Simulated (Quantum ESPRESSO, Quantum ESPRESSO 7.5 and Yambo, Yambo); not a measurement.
# Diamond (Fd-3m, 2 atoms a cell): a self-consistent loop beyond G0W0, cycle by cycle

How far does self-consistency move the gap of Diamond (Fd-3m, 2 atoms a cell)?

Main program and level: Quantum ESPRESSO 7.5 and Yambo 5.3.0; PBE and many-body steps on it, plane waves.

**The experiments to reproduce.**

- Gap 5.47 eV: experimental band gap used as input; bulk crystal (quoted in “Enhanced Electron Emission Performance and Air‐Surface Stability in ScO‐Terminated Diamond for Thermionic Energy Converters”, 2024, pmc:11600692).

- Gap 5.5 eV: band gap, experimental literature value; bulk crystal (quoted in “Fermi level pinning by defects can explain the large reported carbon 1s binding energy variations in diamond”, 2019, arxiv:1902.02958).

## 1. Set-up

It takes space group Fd-3m (No. 227, cubic). Conventional cell: a = 3.567 Å, b = 3.567 Å, c = 3.567 Å, α = 90.00°, β = 90.00°, γ = 90.00°. Nearest to C lie 4 C at 1.54 Å.

The cell and positions come from the Crystallography Open Database and are kept as given unless a step says otherwise.

## 2. Empty states on the mesh, 6×6×6 mesh, 29 bands

This step: Quantum ESPRESSO 7.5; DFT, PBE, plane waves, norm-conserving pseudopotentials.

The sums over transitions need many empty states on a uniform mesh; this step solves for them.

Input file pw.in:

```
&control
  calculation = 'nscf'
  prefix = 'x'
  outdir = 'o'
  pseudo_dir = 'pseudo'
/
&system
  ibrav = 0
  nat = 2
  ntyp = 1
  ecutwfc = 74.0
  nbnd = 29
  force_symmorphic = .true.
/
&electrons
  conv_thr = 1e-9
  electron_maxstep = 80
  diago_full_acc = .true.
  diago_thr_init = 5e-6
/
ATOMIC_SPECIES
  C 12.011 C.upf
CELL_PARAMETERS angstrom
  -0.0000000000 1.7833700000 1.7833700000
  1.7833700000 -0.0000000000 1.7833700000
  1.7833700000 1.7833700000 0.0000000000
ATOMIC_POSITIONS crystal
  C 0.0000000000 0.0000000000 0.0000000000
  C 0.2500000000 0.2500000000 0.2500000000
K_POINTS automatic
  6 6 6 0 0 0
```

On the command line:

```console
$ OMP_NUM_THREADS=1 mpirun -n 4 pw.x -nk 4 -in pw.in > pw.out
```

The log of the run:

```text
Program PWSCF v.7.5 starts

     This program is part of the open-source Quantum ESPRESSO suite
     for quantum simulation of materials; please cite
         "P. Giannozzi et al., J. Phys.:Condens. Matter 21 395502 (2009);
         "P. Giannozzi et al., J. Phys.:Condens. Matter 29 465901 (2017);
         "P. Giannozzi et al., J. Chem. Phys. 152 154105 (2020);
     in publications or presentations arising from this work. More details at

     Atomic positions and unit cell read from directory:
     o/x.save/

     Message from routine setup:
[...]
k = 0.2357 0.2357-0.2357 (   823 PWs)   bands (ev):

[...]
34.3199  36.7661  36.7661  38.6444  52.6120  52.6120  57.2882  57.6784
    57.6784  63.1509  71.6978  71.6978  77.7402  81.1449  81.1449  88.2087
    88.2087  90.9546  91.2942  91.2991  91.2991

          k =-0.3536-0.3536 0.3536 (   832 PWs)   bands (ev):

     [... further k-points ...]

     highest occupied, lowest unoccupied level (ev):    13.3585   17.5657

     XML data file, pseudopotentials, collected wavefunctions

=------------------------------------------------------------------------------=
   JOB DONE.
=------------------------------------------------------------------------------=
```

Wall time 1.2 s (4 MPI ranks of Arm Neoverse V1, shared host); peak memory 0.05 GiB; 4.6 s of CPU time.

This step gave:

```
gap                                                           : 4.207 eV
k of the valence top                                          : 0, 0, 0
k of the conduction bottom                                    : 0, 0.3333, 0.3333
least direct gap                                              : 5.626 eV
k points computed                                             : 16
lowest point of the top converged band, above the valence top : 77.6833 eV
```

On this mesh the gap is 4.207 eV.

The density comes from a self-consistent run that is not shown.

## 3. Conversion and set-up

This step: Yambo 5.3.0; conversion and set-up on PBE, plane waves, norm-conserving pseudopotentials.

The states are converted to the many-body program's format and the q mesh is built.

On the command line:

```console
$ (cd o/x.save; p2y > p2y.log; mv SAVE ../..); yambo > setup.log
```

The log of the run:

```text
 Yambo, version 5.3.0

 [02] CORE Variables Setup
 =========================

  [02.01] Unit cells
  ==================

  Cell kind             :  FCC
  Atoms in the cell     :  C
  number of C  atoms    :  2

  List of atomic masses
  Mass of C     :  12.01100

  List of atomic coordinates    : [cc]
  C1       :  0.000000  0.000000  0.000000  order 1
  C2       :  1.685040  1.685040  1.685040  order 2

  Alat factors          :  3.370081  3.370081  3.370081 [a.u.]
  Direct lattice volume :  76.55102 [a.u.]
  Direct lattice vectors:  A[ 1 ]  A[ 2 ]  A[ 3 ]
[...]
Q [ 1]         [rlu]:  0.000000  0.000000  0.000000
 Q [ 2]         [rlu]:  0.39018E-17  0.39018E-17  0.16667
 Q [ 3]         [rlu]:  0.78036E-17  0.78036E-17  0.33333
[...]
Q [ 8]         [rlu]:  0.84430E-16  0.16667     -0.33333
 Q [ 9]         [rlu]: -0.37578E-16  0.16667     -0.16667
 Q [10]         [rlu]:  0.17390E-18  0.33333      0.33333
     [... 4 further rows ...]
 Q [15]         [rlu]:  0.166667  0.333333 -0.333333
 Q [16]         [rlu]:  0.166667 -0.500000 -0.333333

  [03.01] X indexes
  =================

   [03.01.01] Sigma indexes
   ========================

 [06] Game Over & Game summary
```

## 4. G0W0

G0W0 replaces the xc potential by the self-energy, built once from these orbitals. Only a window of levels is corrected, while the sums run over the empty bands that the input names.

This step: G0W0 on PBE, plane waves, norm-conserving pseudopotentials.

Input file gw1.in:

```
HF_and_locXC
gw0
dyson
ppa
em1d
rim_cut
RandQpts= 1000000
RandGvec= 1 RL
EXXRLvcs= 74 Ry
VXCRLvcs= 296 Ry
Chimod= "HARTREE"
% BndsRnXp
 1 | 29 |
%
NGsBlkXp= 9.5 Ry
% LongDrXp
 1 | 1 | 1 |
%
% GbndRnge
 1 | 29 |
%
DysSolver= "n"
ExtendOut
PPAPntXp= 27.21138 eV
% QPkrange
 1 | 16 | 2 | 8 |
%
```

On the command line:

```console
$ OMP_NUM_THREADS=1 mpirun -n 4 yambo -F gw1.in -J gw1 -C gw1 > gw1.log
```

The log of the run:

```text
 Yambo, version 5.3.0

 [02] CORE Variables Setup
 =========================

  [... cell, symmetries and grids as in the set-up ...]

  [02.05] Energies & Occupations
  ==============================

  [X] === General ===
  [X] Electronic Temperature                        :  0.000000  0.000000 [eV K]
  [X] Bosonic    Temperature                        :  0.000000  0.000000 [eV K]
  [X] Finite Temperature mode                       : no
  [X] El. density                                   :  0.70524E+24 [cm-3]
  [X] Fermi Level                                   :  13.35851 [eV]

  [X] === Gaps and Widths ===
  [X] Conduction Band Min                           :  4.207157 [eV]
  [X] Valence Band Max                              :  0.000000 [eV]
  [X] Filled Bands                                  :   4
  [X] Empty Bands                                   :   5  29
  [X] Direct Gap                                    :  5.625541 [eV]
  [X] Direct Gap localized at k                     :  1
  [X] Indirect Gap                                  :  4.207157 [eV]
  [X] Indirect Gap between kpts                     :   1  10
  [X] Last valence band width                       :  7.820920 [eV]
  [X] 1st conduction band width                     :  4.646056 [eV]

 [03] Transferred momenta grid and indexing
 ==========================================

 IBZ Q-points                                      :  16
 BZ  Q-points                                      :  216

 K/Q-points units:
 rlu = crystal or reduced units; cc = cartesian coordinates; iku = interal k-units

 Q [ 1]         [rlu]:  0.000000  0.000000  0.000000
 Q [ 2]         [rlu]:  0.39018E-17  0.39018E-17  0.16667
 Q [ 3]         [rlu]:  0.78036E-17  0.78036E-17  0.33333
 Q [ 4]         [rlu]:  0.84430E-16  0.84430E-16 -0.50000
 Q [ 5]         [rlu]:  0.86948E-19  0.16667      0.16667
 Q [ 6]         [rlu]:  0.39018E-17  0.16667      0.33333
 Q [ 7]         [rlu]: -0.95144E-16  0.16667      0.50000
 Q [ 8]         [rlu]:  0.84430E-16  0.16667     -0.33333
 Q [ 9]         [rlu]: -0.37578E-16  0.16667     -0.16667
 Q [10]         [rlu]:  0.17390E-18  0.33333      0.33333
     [... 4 further rows ...]
 Q [15]         [rlu]:  0.166667  0.333333 -0.333333
 Q [16]         [rlu]:  0.166667 -0.500000 -0.333333

 [04] Coloumb potential Random Integration (RIM)
 ===============================================

  [04.01] RIM initialization
  ==========================

  * Diagonal components only detected *

  8 x (sBL volume)        :  0.120012 [a.u.]
  sBZ random points       :  1000000
  Points outside the sBZ  :   7968281
  RL volume               :  3.240325 [a.u.]
  Integrated volume       :  3.253224 [a.u.]

  [04.02] RIM integrals
  =====================

  Gamma point sphere radius             :  0.089473 [a.u.]
  Points outside the sphere             :   800476
  [Int_sBZ(q=0) 1/q^2]*(Vol_sBZ)^(-1/3) =:  7.776341
                                 should be <:  7.795600

  Summary of Coulomb integrals for non-metallic bands |Q|[au] RIM/Bare

  Q [1] 0.100000E-4 0.997530 * Q [2] 0.269103 1.067779
  Q [5] 0.310734 1.066842 * Q [9] 0.439444 1.030576
  Q [6] 0.515293 1.022482 * Q [3] 0.538206 1.020007
  Q [10] 0.621467 1.016898 * Q [8] 0.677228 1.015050
  Q [14] 0.694822 1.013869 * Q [7] 0.761139 1.011980
  Q [11] 0.807310 1.011262 * Q [4] 0.807310 1.011769
  Q [12] 0.878888 1.010572 * Q [15] 0.919163 1.010060
  Q [13] 0.932201 1.009835 * Q [16] 0.982626 1.009137

 [05] Dipoles
 ============

  [05.01] Setup: observables and procedures
  =========================================

 [06] Dynamic Dielectric Matrix (PPA)
 ====================================

 [WR./gw1//ndb.pp]---------------------------------------------------------------
  Brillouin Zone Q/K grids (IBZ/BZ)                :   16  216   16  216
  RL vectors                                       :  1211 [WF]
  Coulomb cutoff potential                         : none
  Electronic Temperature                           :  0.000000 [K]
[...]
X band range                                     :   1  29
  X e/h energy range                               : -1.000000 -1.000000 [eV]
  X Time ordering                                  : R
  X Hxc Kernel                                     : HARTREE
  X Drude frequency                                :  0.000000  0.000000
  X poles                                          :  100.0000 [o/o]
  RL vectors in the sum                            :  1211
  [r,Vnl] included                                 : yes
  Field direction                                  :  0.577350E-5  0.577350E-5  0.577350E-5
  BZ energy Double Grid                            : no
  BZ energy DbGd points                            : 0
  BZ Q point size factor                           : -1.000000
  X Optical Averaged directions                    : none

 [07] Local Exchange-Correlation + Non-Local Fock
 ================================================

 [VXC] Plane waves :   6615
 [EXS] Plane waves :   893

 QP @ state[ 1 ] K range:   1  16
 QP @ state[ 1 ] b range:   2   8

 [xc] Functional : Perdew, Burke & Ernzerhof(X)+Perdew, Burke & Ernzerhof(C)
 [xc] LIBXC used to calculate xc functional
  PP Number of Atomic Species                      :  1
  NLCC RL compoments                               :   6615
  PP Number of Atomic Species                      :  1
  NLCC RL compoments                               :   6615

 [xc] E_xc :  -3.558879 [Ha]
      E_xc :  -7.117758 [Ry]

  Local XC kind (lXC) : Perdew, Burke & Ernzerhof(X)+Perdew, Burke & Ernzerhof(C)
  Non-Local XC kind (nlXC) : Hartree-Fock

  Corrections @ K [1] :  [eV]
 <2|nlXC|2> = -19.24101  0.12369E-16 <2|lXC|2> = -16.96357 -0.37763E-15
 <3|nlXC|3> = -19.24095  0.35848E-16 <3|lXC|3> = -16.96357  0.000000
 <4|nlXC|4> = -19.24095 -0.43517E-17 <4|lXC|4> = -16.96356 -0.18882E-15
 <5|nlXC|5> = -9.555714 -0.15426E-17 <5|lXC|5> = -15.64322 -0.18882E-15
 <6|nlXC|6> = -9.555516  0.24268E-17 <6|lXC|6> = -15.64322 -0.94408E-16
 <7|nlXC|7> = -9.555483 -0.24722E-17 <7|lXC|7> = -15.64321 -0.18882E-15
[...]
Corrections @ K [2] :  [eV]
[...]
Corrections @ K [3] :  [eV]
[...]
Corrections @ K [4] :  [eV]
[...]
Corrections @ K [5] :  [eV]
[...]
[... 10 further k-points ...]
  Corrections @ K [16] :  [eV]
[...]
<6|nlXC|6> = -7.788326  0.32784E-17 <6|lXC|6> = -14.30954  0.94408E-16
 <7|nlXC|7> = -7.173711 -0.30570E-17 <7|lXC|7> = -16.35335  0.17702E-16
 <8|nlXC|8> = -7.173698 -0.24632E-17 <8|lXC|8> = -16.35335 -0.30683E-15

  [07.01] Hartree-Fock occupations report
  =======================================

  [Hartree-Fock] === General ===
  [Hartree-Fock] Electronic Temperature             :  0.000000  0.000000 [eV K]
  [Hartree-Fock] Bosonic    Temperature             :  0.000000  0.000000 [eV K]
  [Hartree-Fock] Finite Temperature mode            : no
  [Hartree-Fock] El. density                        :  0.70524E+24 [cm-3]
  [Hartree-Fock] Fermi Level                        :  13.35851 [eV]

  [Hartree-Fock] === Gaps and Widths ===
  [Hartree-Fock] Conduction Band Min                :  9.634548 [eV]
  [Hartree-Fock] Valence Band Max                   : -2.277391 [eV]
  [Hartree-Fock] Filled Bands                       :   4
  [Hartree-Fock] Empty Bands                        :   5  29
  [Hartree-Fock] Direct Gap                         :  13.99044 [eV]
  [Hartree-Fock] Direct Gap localized at k          :  1
  [Hartree-Fock] Indirect Gap                       :  11.91194 [eV]
  [Hartree-Fock] Indirect Gap between kpts          :   1  10
  [Hartree-Fock] Last valence band width            :  10.61885 [eV]
  [Hartree-Fock] 1st conduction band width          :  5.885735 [eV]

 [08] Dyson equation: Newton solver
 ==================================

  [08.01] G0W0 (W PPA)
  ====================

  [  GW  ] Bands range     :   1  29
  [GW/PPA] G damping       :  0.100000 [eV]

  QP @ state[ 1 ] K range:   1  16
  QP @ state[ 1 ] b range:   2   8

   Sc/G bands                                       :   1  29
   Sc/G damping                                     :  0.100000 ev
   Sc bands terminator                              : no
   Sx RL components                                 :   893

   QP @ state[ 1 ] K range                          :   1  16
   QP @ state[ 1 ] b range                          :   2   8
   GF energies kind                                 : Perdew, Burke & Ernzerhof(X)+Perdew, Burke & Ernzerhof(C)
   GF WF`s kind                                     : Perdew, Burke & Ernzerhof(X)+Perdew, Burke & Ernzerhof(C)
   Xs energies kind                                 : Perdew, Burke & Ernzerhof(X)+Perdew, Burke & Ernzerhof(C)
   Xs WF`s kind                                     : Perdew, Burke & Ernzerhof(X)+Perdew, Burke & Ernzerhof(C)

 [11] Game Over & Game summary
```

Numbers from this step:

| Quantity | Value |
| --- | --- |
| G0W0 gap on the mesh | 5.455 eV |
| starting gap on the mesh | 4.207 eV |
| k of the valence top | 0, 0, 0 |
| k of the conduction bottom | 0, 0.3333, 0.3333 |
| least direct G0W0 gap on the computed points | 7.368 eV |
| Z at the valence top | 0.8331 |
| Z at the conduction bottom | 0.842 |

The gap on the mesh goes from 4.21 eV to 5.46 eV, a correction of +1.25 eV.

## 5. evGW0, cycle 1

This step: evGW0 on PBE, plane waves, norm-conserving pseudopotentials.

gw2.in, as its differences from gw1.in of step 4:

```diff
@@ -27 +27,2 @@
 %
+GfnQPdb= "E < ./gw1/ndb.QP"
```

On the command line:

```console
$ OMP_NUM_THREADS=1 mpirun -n 4 yambo -F gw2.in -J gw2,gw1_W -C gw2 > gw2.log
```

The log of the run:

```text
 Yambo, version 5.3.0

 [02] CORE Variables Setup
 =========================

  [... cell, symmetries and grids as in the set-up ...]

  [02.05] Energies & Occupations
  ==============================

  [X] === General ===
  [X] Electronic Temperature                        :  0.000000  0.000000 [eV K]
  [X] Bosonic    Temperature                        :  0.000000  0.000000 [eV K]
  [X] Finite Temperature mode                       : no
  [X] El. density                                   :  0.70524E+24 [cm-3]
  [X] Fermi Level                                   :  13.35851 [eV]

  [X] === Gaps and Widths ===
  [X] Conduction Band Min                           :  4.207157 [eV]
  [X] Valence Band Max                              :  0.000000 [eV]
  [X] Filled Bands                                  :   4
  [X] Empty Bands                                   :   5  29
  [X] Direct Gap                                    :  5.625541 [eV]
  [X] Direct Gap localized at k                     :  1
  [X] Indirect Gap                                  :  4.207157 [eV]
  [X] Indirect Gap between kpts                     :   1  10
  [X] Last valence band width                       :  7.820920 [eV]
  [X] 1st conduction band width                     :  4.646056 [eV]

 [03] Transferred momenta grid and indexing
 ==========================================

 IBZ Q-points                                      :  16
 BZ  Q-points                                      :  216

 K/Q-points units:
 rlu = crystal or reduced units; cc = cartesian coordinates; iku = interal k-units

 Q [ 1]         [rlu]:  0.000000  0.000000  0.000000
 Q [ 2]         [rlu]:  0.39018E-17  0.39018E-17  0.16667
 Q [ 3]         [rlu]:  0.78036E-17  0.78036E-17  0.33333
[...]
[G+QP] Empty Bands                                :   5  29
  [G+QP] Direct Gap                                 :  7.368145 [eV]
  [G+QP] Direct Gap localized at k                  :  1
  [G+QP] Indirect Gap                               :  5.455245 [eV]
  [G+QP] Indirect Gap between kpts                  :   1  10
  [G+QP] Last valence band width                    :  8.408708 [eV]
  [G+QP] 1st conduction band width                  :  4.939682 [eV]

  [coarse-grid] Minimum Bare Gap        [ev]:  4.207157
  [coarse-grid] Minimum Gap Correction  [ev]:  1.248088

  Eqp @ K [ 1]
   -23.2057    -0.104810E-3   0.00000    -0.848186E-4   7.36806      7.36811      7.36815      14.7782
  Eqp @ K [ 2]
  -22.37859  -4.09194  -1.08576  -1.08582   8.78813   8.78785   9.08263  15.52977
  Eqp @ K [ 3]
  -19.95211 -10.13465  -2.50785  -2.50786  10.29288  10.29364  10.04138  17.15482
[...]
Eqp @ K [ 8]
  -18.14867 -11.39364  -6.18400  -3.21105   9.69180  11.58054  12.74699  16.82847
  Eqp @ K [ 9]
  -21.01648  -6.25966  -5.18952  -1.49035   9.56411  10.42229  11.13107  15.35151

 [07] Dipoles
 ============

  [07.01] Setup: observables and procedures
  =========================================

 [08] Dynamic Dielectric Matrix (PPA)
 ====================================

   Sc/G bands                                       :   1  29
   Sc/G damping                                     :  0.100000 ev
   Sc bands terminator                              : no
   Sx RL components                                 :   893

   QP @ state[ 1 ] K range                          :   1  16
   QP @ state[ 1 ] b range                          :   2   8
   GF energies kind                                 : Perdew, Burke & Ernzerhof(X)+Perdew, Burke & Ernzerhof(C)+ E < ./gw1/ndb.QP + @E Fit
   GF WF`s kind                                     : Perdew, Burke & Ernzerhof(X)+Perdew, Burke & Ernzerhof(C)
   Xs energies kind                                 : Perdew, Burke & Ernzerhof(X)+Perdew, Burke & Ernzerhof(C)
   Xs WF`s kind                                     : Perdew, Burke & Ernzerhof(X)+Perdew, Burke & Ernzerhof(C)

 [13] Game Over & Game summary
```

Numbers from this step:

```yaml
quasiparticle_gap_on_the_mesh: 5.591 eV
gap_of_the_density_functional_on_the_mesh: 4.207 eV
k_of_the_valence_top: 0, 0, 0
k_of_the_conduction_bottom: 0, 0.3333, 0.3333
least_direct_quasiparticle_gap_on_the_computed_points: 7.553 eV
z_at_the_valence_top: 0.8379
z_at_the_conduction_bottom: 0.8518
```

Against G0W0 in Yambo (6×6×6 mesh, 29 bands, screening to 129.3 eV, Godby-Needs plasmon pole), the gap moves by +0.135 eV.

The program's own table gives 5.776 eV, which is too large where the input levels are shifted: this version takes Σc at the unshifted level E₀, yet steps from the shifted one. The value above is the Newton step from E₀, E₀ + Z(Σc + Σx − Vxc), rebuilt from the printed columns.

(Part 1 of 2 ends here.)

[Paths, hosts, dates, memory and timing lines, banners, echoed tables and standing remarks are left out of the program output.]

[Logs are printed without paths, hosts, clocks, repeated set-up lines and the standing remarks that a program may print on its own settings, such as how far it seeks lower states.]

[Runs of the session that timed out or met a known fault of the program may be left out.]

[Hosts, paths, dates, database ids (printed as entryN), source tags and the programs' standing remarks are cut or masked in the printed files.]
